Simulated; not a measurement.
## Optical response of NaH

What colour and refractive index does NaH have at this level of theory?

Program: an electronic-structure code. Level of theory: DFT, PBE, plane-wave PAW, default files, scalar-relativistic, independent-particle optical response without local fields. Results are calculated unless marked as measured.

## (1) Set-up

It takes space group Fm-3m (No. 225, cubic). Conventional cell: a = 4.880 Å, b = 4.880 Å, c = 4.880 Å, α = 90.00°, β = 90.00°, γ = 90.00°. Na has 6 H at 2.44 Å nearest. Nearest to H lie 6 Na at 2.44 Å. Farther neighbours are not listed.

As a file:

```cif
data_structure
_symmetry_space_group_name_H-M 'P 1'
_symmetry_Int_Tables_number 1
_cell_length_a 3.4507
_cell_length_b 3.4507
_cell_length_c 3.4507
_cell_angle_alpha 60.000
_cell_angle_beta 60.000
_cell_angle_gamma 60.000
_cell_volume 29.05
loop_
_atom_site_label
_atom_site_type_symbol
_atom_site_fract_x
_atom_site_fract_y
_atom_site_fract_z
_atom_site_occupancy
Na1 Na 0.00000 0.00000 0.00000 1
H2 H 0.50000 0.50000 0.50000 1
```

## (2) Ground state and bands

First the ground state: is it a metal or has it a gap?

This step: DFT, PBE, plane-wave PAW, default files, scalar-relativistic, ground state.

input.yaml

```yaml
crystal:
  lattice:
    - [0.0, 2.44, 2.44]
    - [2.44, 0.0, 2.44]
    - [2.44, 2.44, 0.0]
  atoms:
    - { symbol: Na, position: [0.0, 0.0, 0.0] }
    - { symbol: H, position: [0.5, 0.5, 0.5] }
kpoints:
  mp_grid: { grid: [8, 8, 8] }
  band_path:
    path:
      - [[0.0, 0.0, 0.0], [0.5, 0.0, 0.5], [0.5, 0.25, 0.75], [0.375, 0.375, 0.75], [0.0, 0.0, 0.0], [0.5, 0.5, 0.5], [0.625, 0.25, 0.625], [0.5, 0.25, 0.75], [0.5, 0.5, 0.5], [0.375, 0.375, 0.75]]
      - [[0.625, 0.25, 0.625], [0.5, 0.0, 0.5]]
    npoints: 6
scf:
  occupations: { method: fermi_dirac, width: 0.05 }
  n_extra_bands: 6
hamiltonian:
  xc: pbe
  pseudopotentials: { kind: paw }
output:
  forces: true
  stress: true
  populations: true
  write_bands: true
  write_density: true
  write_potential: true
  elf: true
  volumetric_format: npy
```

Command:

```
$ dft run input.yaml --threads 4 --pin off --max-ram 8192MiB --backend cpu --events-out ev --progress --plain --runs-dir out
```

Numbers of over 12 decimals in the logs are rounded to 6 here.

The program printed:

```text
scf.n_extra_bands = 6 over 5 filled bands (N_el = 10.0): the run solves 11 bands
Engine: dft, aarch64-unknown-linux-gnu
Pseudopotentials: kind: paw
Pseudopotential: Na, paw, valence charge 9, recommended cutoff 420 eV (normal), Na.paw
Pseudopotential: H, paw, valence charge 1, recommended cutoff 420 eV (normal), H.paw
Functional definition: PBE
  parameter kappa = 0.804
  parameter beta = 0.066725
  exchange = pbe_x(kappa = kappa, mu = beta*pi^2/3)
  correlation = pbe_c(beta = beta)
Crystal: 2 atoms, lattice volume = 29.054 Å³
Basis set: ecut = 420 eV, 537 PW (Γ), exchange–correlation on 48×48×48 points (8 copies of the dense FFT grid, shifted against one another)
Bands: 11, of which v1, the nominal top of the filled ones, is band 5 counted from 1 (4 counted from 0)
Symmetry: 48 space group operations
Space group: Fm-3m (ITA 225), of the structure as read, at distance tolerance 3.1e-5 Å
k-points: 29 of 512
Non-local potential: Na, projectors of the file, l = 0: 3, l = 1: 2, l = 2: 1
Non-local potential: H, projectors of the file, l = 0: 2, l = 1: 1
PAW form: soft (Blöchl's): semilocal exchange-correlation on the pseudo side does not see the compensation charge
PAW one-centre angular grid: Na, 110 points (default); XC on 64 Gauss nodes
PAW one-centre angular grid: H, 110 points (default); XC on 64 Gauss nodes
Initial density: superposition of atomic densities (neutral atoms: chi_scale 0, normalization atom), corrected by the library's trained network
Initial wavefunctions: pseudopotential atomic-orbital guess
Functional: x = pbe(κ = 0.804, μ = 0.219515), c = pbe(β = 0.066725)
SCF iter   1: F=—  HF=-1502.678865 eV  |F-HF|=—  |Δ(HF+E_count)|=         —  Δρ=4.09e-4  dr2=3.06e-5  ethr=1.77e-3  ⟨swp⟩=5.2  Hψ=1950  notcnv=0  defer=16
preconditioner: auto → none  [insulator: Δε(μ)=3.703 eV  Ē_g=13.402 eV  σ=0.050 eV  W_gap=1.00  n_scr=8 (ndim 8)  ℏωp=9.7 eV  f_vac=0.000  D(μ)=0.00/eV (n_scr^D=0)  ε∞_Penn≈1.5]
SCF iter   2: F=—  HF=-1502.678747 eV  |F-HF|=—  |Δ(HF+E_count)|=   1.18e-4  Δρ=3.59e-4  dr2=3.11e-5  ethr=3.06e-7  ⟨swp⟩=2.4  Hψ=713  notcnv=0  defer=23
SCF iter   3: F=—  HF=-1502.678769 eV  |F-HF|=—  |Δ(HF+E_count)|=   2.19e-5  Δρ=6.65e-5  dr2=2.86e-7  ethr=3.06e-7  ⟨swp⟩=2.0  Hψ=304  notcnv=0  defer=23
iter 4 did not close the SCF: its close was put off for the readings that it lacked (scf_convergence_deferred on its scf_iter line)
SCF iter   4: F=-1502.678773 eV  HF=-1502.678773 eV  |F-HF|=2.89e-7  |Δ(HF+E_count)|=   3.87e-6  Δρ=1.73e-5  dr2=2.10e-8  ethr=2.86e-9  ⟨swp⟩=3.0  Hψ=391  notcnv=0  defer=23
iter 5 did not close the SCF: its close was put off for the readings that it lacked (scf_convergence_deferred on its scf_iter line)
SCF iter   5: F=-1502.678773 eV  HF=-1502.678773 eV  |F-HF|=7.27e-9  |Δ(HF+E_count)|=   3.15e-7  Δρ=9.75e-6  dr2=2.28e-8  ethr=2.10e-10  ⟨swp⟩=2.6  Hψ=352  notcnv=0  defer=23
SCF iter   6: F=-1502.678773 eV  HF=-1502.678773 eV  |F-HF|=1.14e-9  |Δ(HF+E_count)|=   2.00e-9  Δρ=2.85e-6  dr2=1.91e-9  ethr=2.10e-10  ⟨swp⟩=7.3  Hψ=1582  notcnv=0
SCF 1 converged in 6 iterations: F = -1502.678773 eV  dr2 = 1.91e-9
  greatest PAW one-centre occupation: 0.999 electrons in one spin orbital (limit 2), on the Na atom at site 0 (counted from 0), in its partial waves of l = 0
NSCF: frozen V_eff on 62 k-points
SCF converged after 6 iterations
Free energy (F): -1502.678773 eV
Harris-Foulkes:  -1502.678773 eV  (|F-HF|=1.14e-9)
Internal energy: -1502.678773 eV  (E = F + TS)
E sigma→0 (E₀):  -1502.678773 eV
Fermi energy:    2.560496 eV
--- Per-component energies (eV) ---
  E_band       = -229.076363
  E_kinetic    = 133.971600
  E_local      = -1338.351456  (includes V_loc(G=0)·N_el)
  E_nonlocal   = 116.498958
  E_hartree    = 480.475474
  E_xc         = -48.092785
  E_vxc        = -61.851525  (∫ρ·V_xc dr)
  E_paw        = -263.560120  (= ΣΔE_a)
  E_vpaw       = -40.293441  (= ΣTr[D̂ρ^β])
  E_aug_tail   = -0.001215  (compensation charges beyond the density's cutoff)
  E_ewald      = -583.619228
  E_smearing   = -0.000000  (= −TS)
  E_closure    = 0.000000  (closes the sum)
  Σ components = -1502.678773   (vs F -1502.678773, Δ=0.00e0)
--- Forces (eV/Å), atoms counted from 1 ---
  atom   1  Na    -0.00000000     0.00000000    -0.00000000
  atom   2  H      0.00000000     0.00000000     0.00000000
  max |Σ_I F_I| component: 8.57e-31 eV/Å
--- Stress (GPa, compression-positive) ---
       -0.653058       0.000000       0.000000
        0.000000      -0.653058       0.000000
        0.000000       0.000000      -0.653058
  P = ⅓ Tr σ = -0.6531 GPa (-6.531 kbar)
--- Band table (eV; the first three rows and the last of 29) ---
  k-point 0: bands = [... 1 lower, -21.4787, -21.4787, -21.4787, -2.8497, 10.8463, 16.0605, 16.0605, 16.0605, ... 2 higher]
  k-point 1: bands = [... 1 lower, -21.4912, -21.4802, -21.4802, -2.5889, 10.0019, 13.4708, 15.2413, 15.2413, ... 2 higher]
  k-point 2: bands = [... 1 lower, -21.5212, -21.4839, -21.4839, -1.8474, 7.7687, 12.0030, 14.4726, 14.4726, ... 2 higher]
  k-point 28: bands = [... 1 lower, -21.5308, -21.5308, -21.5093, 0.6790, 6.6305, 6.6305, 8.8800, 16.7030, ... 2 higher]
--- Löwdin populations: 2 sites ---
  site symbol       q [e]
     0     Na      8.4106
     1      H      1.5663
  spilling = 0.002311 (of n_electrons = 10.000000)
```

Run time: 1.2 s. Hardware: 4 threads of Arm Neoverse N1, shared host; peak memory 0.26 GiB; 2.5 s of CPU time.

Numbers from this step:

- free energy: -1502.6788 eV
- Fermi energy: 2.560 eV
- gap by band count: 3.714 eV
- electrons: 10
- symmetry operations: 48
- pressure: -0.6531 GPa
- gap on the k-mesh: 3.714 eV
- volume: 29.05 Å³
- gap on the path: 3.714 eV
- least direct gap on the path: 4.557 eV

There is a gap, 3.71 eV on the path, so no carriers' term is needed. The cell is left with a pressure of -0.7 GPa, as it stands unrelaxed at this level.

Electronic bands along the path, in eV, zero at the Fermi level; v1 is the highest filled band, c1 the lowest empty one:

```tsv
point	v1	c1	c2	c3	c4
Γ	-5.41	8.29	13.50	13.50	13.50
halfway	-4.10	5.46	9.60	9.88	9.88
X	-2.05	2.69	8.04	8.61	8.61
halfway	-1.97	3.04	5.82	7.06	11.60
W	-1.88	4.07	4.07	6.32	14.14
halfway	-1.95	3.55	4.41	7.22	12.21
K	-1.99	3.38	4.38	9.20	9.69
halfway	-3.95	4.96	7.05	11.87	12.21
Γ	-5.41	8.29	13.50	13.50	13.50
halfway	-4.41	5.21	9.44	11.91	11.91
L	-2.73	1.83	8.70	11.32	11.32
halfway	-2.44	2.41	6.18	10.20	11.08
U	-1.99	3.38	4.38	9.20	9.69
halfway	-1.95	3.55	4.41	7.22	12.21
W	-1.88	4.07	4.07	6.32	14.14
halfway	-2.36	2.60	5.82	8.94	12.75
L	-2.73	1.83	8.70	11.32	11.32
halfway	-2.44	2.41	6.18	10.20	11.08
K	-1.99	3.38	4.38	9.20	9.69
jump to U	-1.99	3.38	4.38	9.20	9.69
halfway	-2.01	2.87	6.12	8.75	9.11
X	-2.05	2.69	8.04	8.61	8.61
```

The electronic bands as a text plot (rows in eV, shown from -5.4 to 7.8 only):

```
    7.6 | +       ++            ++                  +           +
    7.0 |  ++          +     ++     ++     +       +  +   +
    6.5 |          ++++        +            +    ++        +
    5.9 |                                            +         +
    5.3 |    +      +      ++         +      +              +
    4.8 |            +       ++                     +         +
    4.2 |     ++      +++++                   ++++++         +
    3.7 |            +++  +++          +        ++ +
    3.1 |       +   +   ++                    ++    +        ++
    2.6 |        +++                    +   ++       +     ++  ++
    2.0 |                                +++          +++++
    1.5 |
    0.9 |
    0.4 |
   -0.2 |
   -0.7 |
   -1.3 |
   -1.8 |        *********                    ******         ****
   -2.4 |       *         *                ***      ***   ***
   -2.9 |                  **           ***            ***
   -3.5 |     **                       *
   -4.0 |    *               **
   -4.6 |  **                  *      *
   -5.1 |**                     ******
         Γ       X    W  K        Γ      L     U  W     L   K|U X
```

ELF in the ac plane of the conventional cell at fractional y = 0.000, with atoms of Na and H within 0.2 Å of it. It is the smooth field of the valence electrons, not physical close to the nuclei.

Ten even steps from '0' (0.28 × 1e-1) to '9' (9.99 × 1e-1), each cell a mean:
```
45206999992044
43005999982024
00002455530000
44300000000144
99820144300599
99920454520699
99921542520699
99820355510699
88610022100478
11100111100011
21003788861001
54106999982035
35206999992054
```

Valence density in the ac plane of the conventional cell at fractional y = 0.000, with atoms of Na and H within 0.2 Å of it. It is the smooth field of the valence electrons, not physical close to the nuclei.

Values in e/Å³, 13 rows by 14 columns, each cell a mean:
```
13  5  0  0  0  0  1  1  0  0  0  0  2  9
 2  1  0  0  0  0  0  0  0  0  0  0  0  1
 0  0  0  0  0  0  0  0  0  0  0  0  0  0
 0  0  0  0  0  0  0  0  0  0  0  0  0  0
 0  0  0  0  0  0  1  2  1  0  0  0  0  0
 1  0  0  0  0  1  9 12  4  0  0  0  0  1
 1  1  0  0  0  2 13 17  7  1  0  0  0  1
 1  0  0  0  0  1  4  6  2  0  0  0  0  0
 0  0  0  0  0  0  0  0  0  0  0  0  0  0
 0  0  0  0  0  0  0  0  0  0  0  0  0  0
 0  0  0  0  0  0  0  0  0  0  0  0  0  0
 6  2  0  0  0  0  0  0  0  0  0  0  1  4
17  6  1  0  0  0  1  1  1  0  0  0  2 13
```

## (3) Spectrum

The spectrum is a sum over vertical transitions between filled and empty bands at the fixed density, so many empty bands are needed.

This step: DFT, PBE, plane-wave PAW, default files, scalar-relativistic, independent-particle optical response without local fields.

input.yaml, the sections that differ from step 2:

```yaml
kpoints:
  mp_grid: { grid: [8, 8, 8] }
scf:
  occupations: { method: fixed }
output:
  optics:
    e_range: [0, 20]
    de: 0.05
    sigma: 0.1
    nscf_kmesh: { grid: [10, 10, 10] }
    bands: { spectra_wanted_up_to: 20 }
# crystal, hamiltonian: as in step 2
```

The program printed:

```text
[...]
Crystal: 2 atoms, lattice volume = 29.054 Å³
Basis set: ecut = 420 eV, 537 PW (Γ)
Bands: 9, of which v1, the nominal top of the filled ones, is band 5 counted from 1 (4 counted from 0)
Symmetry: 48 space group operations
[...]
k-points: 29 of 512
[...]
SCF iter   1: F=—  HF=-1502.678922 eV  |F-HF|=—  |Δ(HF+E_count)|=         —  Δρ=4.39e-4  dr2=3.95e-5  ethr=1.77e-3  ⟨swp⟩=4.5  Hψ=1488  notcnv=0  defer=49
[...]
SCF iter   8: F=-1502.678791 eV  HF=-1502.678791 eV  |F-HF|=6.82e-13  |Δ(HF+E_count)|=  1.09e-11  Δρ=4.76e-8  dr2=5.49e-13  ethr=1.00e-12  ⟨swp⟩=3.9  Hψ=979  notcnv=0
SCF 1 converged in 8 iterations: F = -1502.678791 eV  dr2 = 5.49e-13
[...]
NSCF: frozen V_eff on 47 k-points
[...]
output.optics: what the bands over the 19 summed would add to eps1, eps2 and the energy-loss function is held between a lower and an upper bound (5 Lanczos steps). eps1, eps2 and their loss function (loss_summed_bands) are given on every row as the summed bands alone make them. Along an axis, on a row where the two bounds hold the loss function to about 1 % of the greater of itself and 0.5 % of |1/eps|, its cell (loss_completed) is given, with the completed eps1 and eps2 that it is formed of (a cell that is left empty reads nan in the table and null in the record). The two bounds hold it so along every axis on all 401 rows up to 20.000 eV. [rest of the remark cut]
SCF converged after 8 iterations
Free energy (F): -1502.678791 eV
[...]
Internal energy: -1502.678791 eV  (E = F + TS)
E sigma→0 (E₀):  -1502.678791 eV
Fermi energy:    0.679020 eV
[...]
--- Band table (eV; the first three rows and the last of 29) ---
[...]
```

Run time: 3.9 s. Hardware: 4 threads; peak memory 0.53 GiB.

Read-outs, printed or worked out from the files:

* electronic dielectric constant ε∞, mean over x, y and z (by symmetry where fewer were run): 3.169
* absorption onset, first axis (α over 10⁴ cm⁻¹, or the direct gap if that lies higher): 4.557 eV
* main peak of Im epsilon, first axis: 5.347 eV
* centre of weight of the strongest loss peak in the window: 10.63 eV
* least direct gap on the mesh: 4.557 eV
* bands summed: 19
* spectra valid up to: 30.72 eV
* program's estimate of the k-sum error in Im epsilon: 0.13 %
* electrons in the f-sum: 3.769

The Im ε, any direction by photon energy; read off at these points:

photon energy (eV), Im ε, any direction and a bar:
```
     4.00        0.0 
     4.50        0.4 #
     5.00        9.2 #####################
     5.35       13.1 ##############################
     5.50       11.0 #########################
     6.00        3.9 #########
     6.50        3.0 #######
     7.00        2.1 #####
     7.50        1.5 ###
     8.00        1.0 ##
     8.50        0.9 ##
     9.00        0.8 ##
     9.50        0.7 ##
    10.00        0.6 #
    10.50        0.5 #
    11.00        0.5 #
    11.50        0.4 #
    12.00        0.3 #
    12.50        0.3 #
    13.00        0.3 #
    13.50        0.2 #
    14.00        0.2 
    14.50        0.2 
    15.00        0.2 
    15.50        0.1 
    16.00        0.1 
    16.50        0.1 
    17.00        0.1 
    17.50        0.1 
    18.00        0.1 
    18.50        0.0 
    19.00        0.1 
    19.50        0.1 
    20.00        0.1
```

Table of Re ε, any direction by photon energy:

```tsv
photon energy (eV)	Re ε, any direction
0.0	3.17
0.5	3.19
1.0	3.24
1.5	3.33
2.0	3.47
2.5	3.68
3.0	4.01
3.5	4.55
4.0	5.59
4.5	9.26
5.0	8.25
5.5	-1.59
6.0	-2.57
6.5	-1.57
7.0	-1.28
7.5	-0.955
8.0	-0.600
8.5	-0.278
9.0	-0.139
9.5	-0.0141
10.0	0.100
10.5	0.205
11.0	0.225
11.5	0.291
12.0	0.362
12.5	0.423
13.0	0.477
13.5	0.522
14.0	0.560
14.5	0.571
15.0	0.585
15.5	0.622
16.0	0.676
16.5	0.743
17.0	0.734
17.5	0.747
18.0	0.787
18.5	0.821
19.0	0.854
19.5	0.871
20.0	0.896
```

The refractive index n and extinction k by photon energy:

```tsv
photon energy (eV)	n	k
0	1.78	0
1	1.80	0
2	1.86	0
3	2.00	0
4	2.36	0
5	3.21	1.44
6	1.02	1.90
7	0.774	1.37
8	0.552	0.951
9	0.577	0.687
10	0.585	0.492
11	0.609	0.382
12	0.651	0.248
13	0.713	0.176
14	0.761	0.138
15	0.772	0.102
16	0.823	0.0451
17	0.859	0.0607
18	0.887	0.0286
19	0.925	0.0275
20	0.947	0.0324
```

The loss function −Im 1/ε at q → 0, any direction by energy loss; read off at these points:

```tsv
energy loss (eV)	loss function −Im 1/ε at q → 0, any direction
4.00	0
4.50	0.00500
5.00	0.0603
5.50	0.0887
6.00	0.179
6.50	0.262
7.00	0.346
7.50	0.476
8.00	0.718
8.50	0.989
9.00	1.22
9.50	1.49
10.00	1.69
10.50	1.66
11.00	1.74
11.10	1.75
11.50	1.66
12.00	1.37
12.50	1.09
13.00	0.863
13.50	0.700
14.00	0.589
14.50	0.556
15.00	0.427
15.50	0.280
16.00	0.161
16.50	0.165
17.00	0.190
17.50	0.127
18.00	0.0817
18.50	0.0693
19.00	0.0694
19.50	0.0813
20.00	0.0762
```

[end of part 1 of 2]

[Logs are printed without paths, hosts, clocks, repeated set-up lines and the standing remarks that a program may print on its own settings, such as how far it seeks lower states.]

[Hosts, paths, dates, database ids (printed as entryN), source tags and the programs' standing remarks are cut or masked in the printed files.]
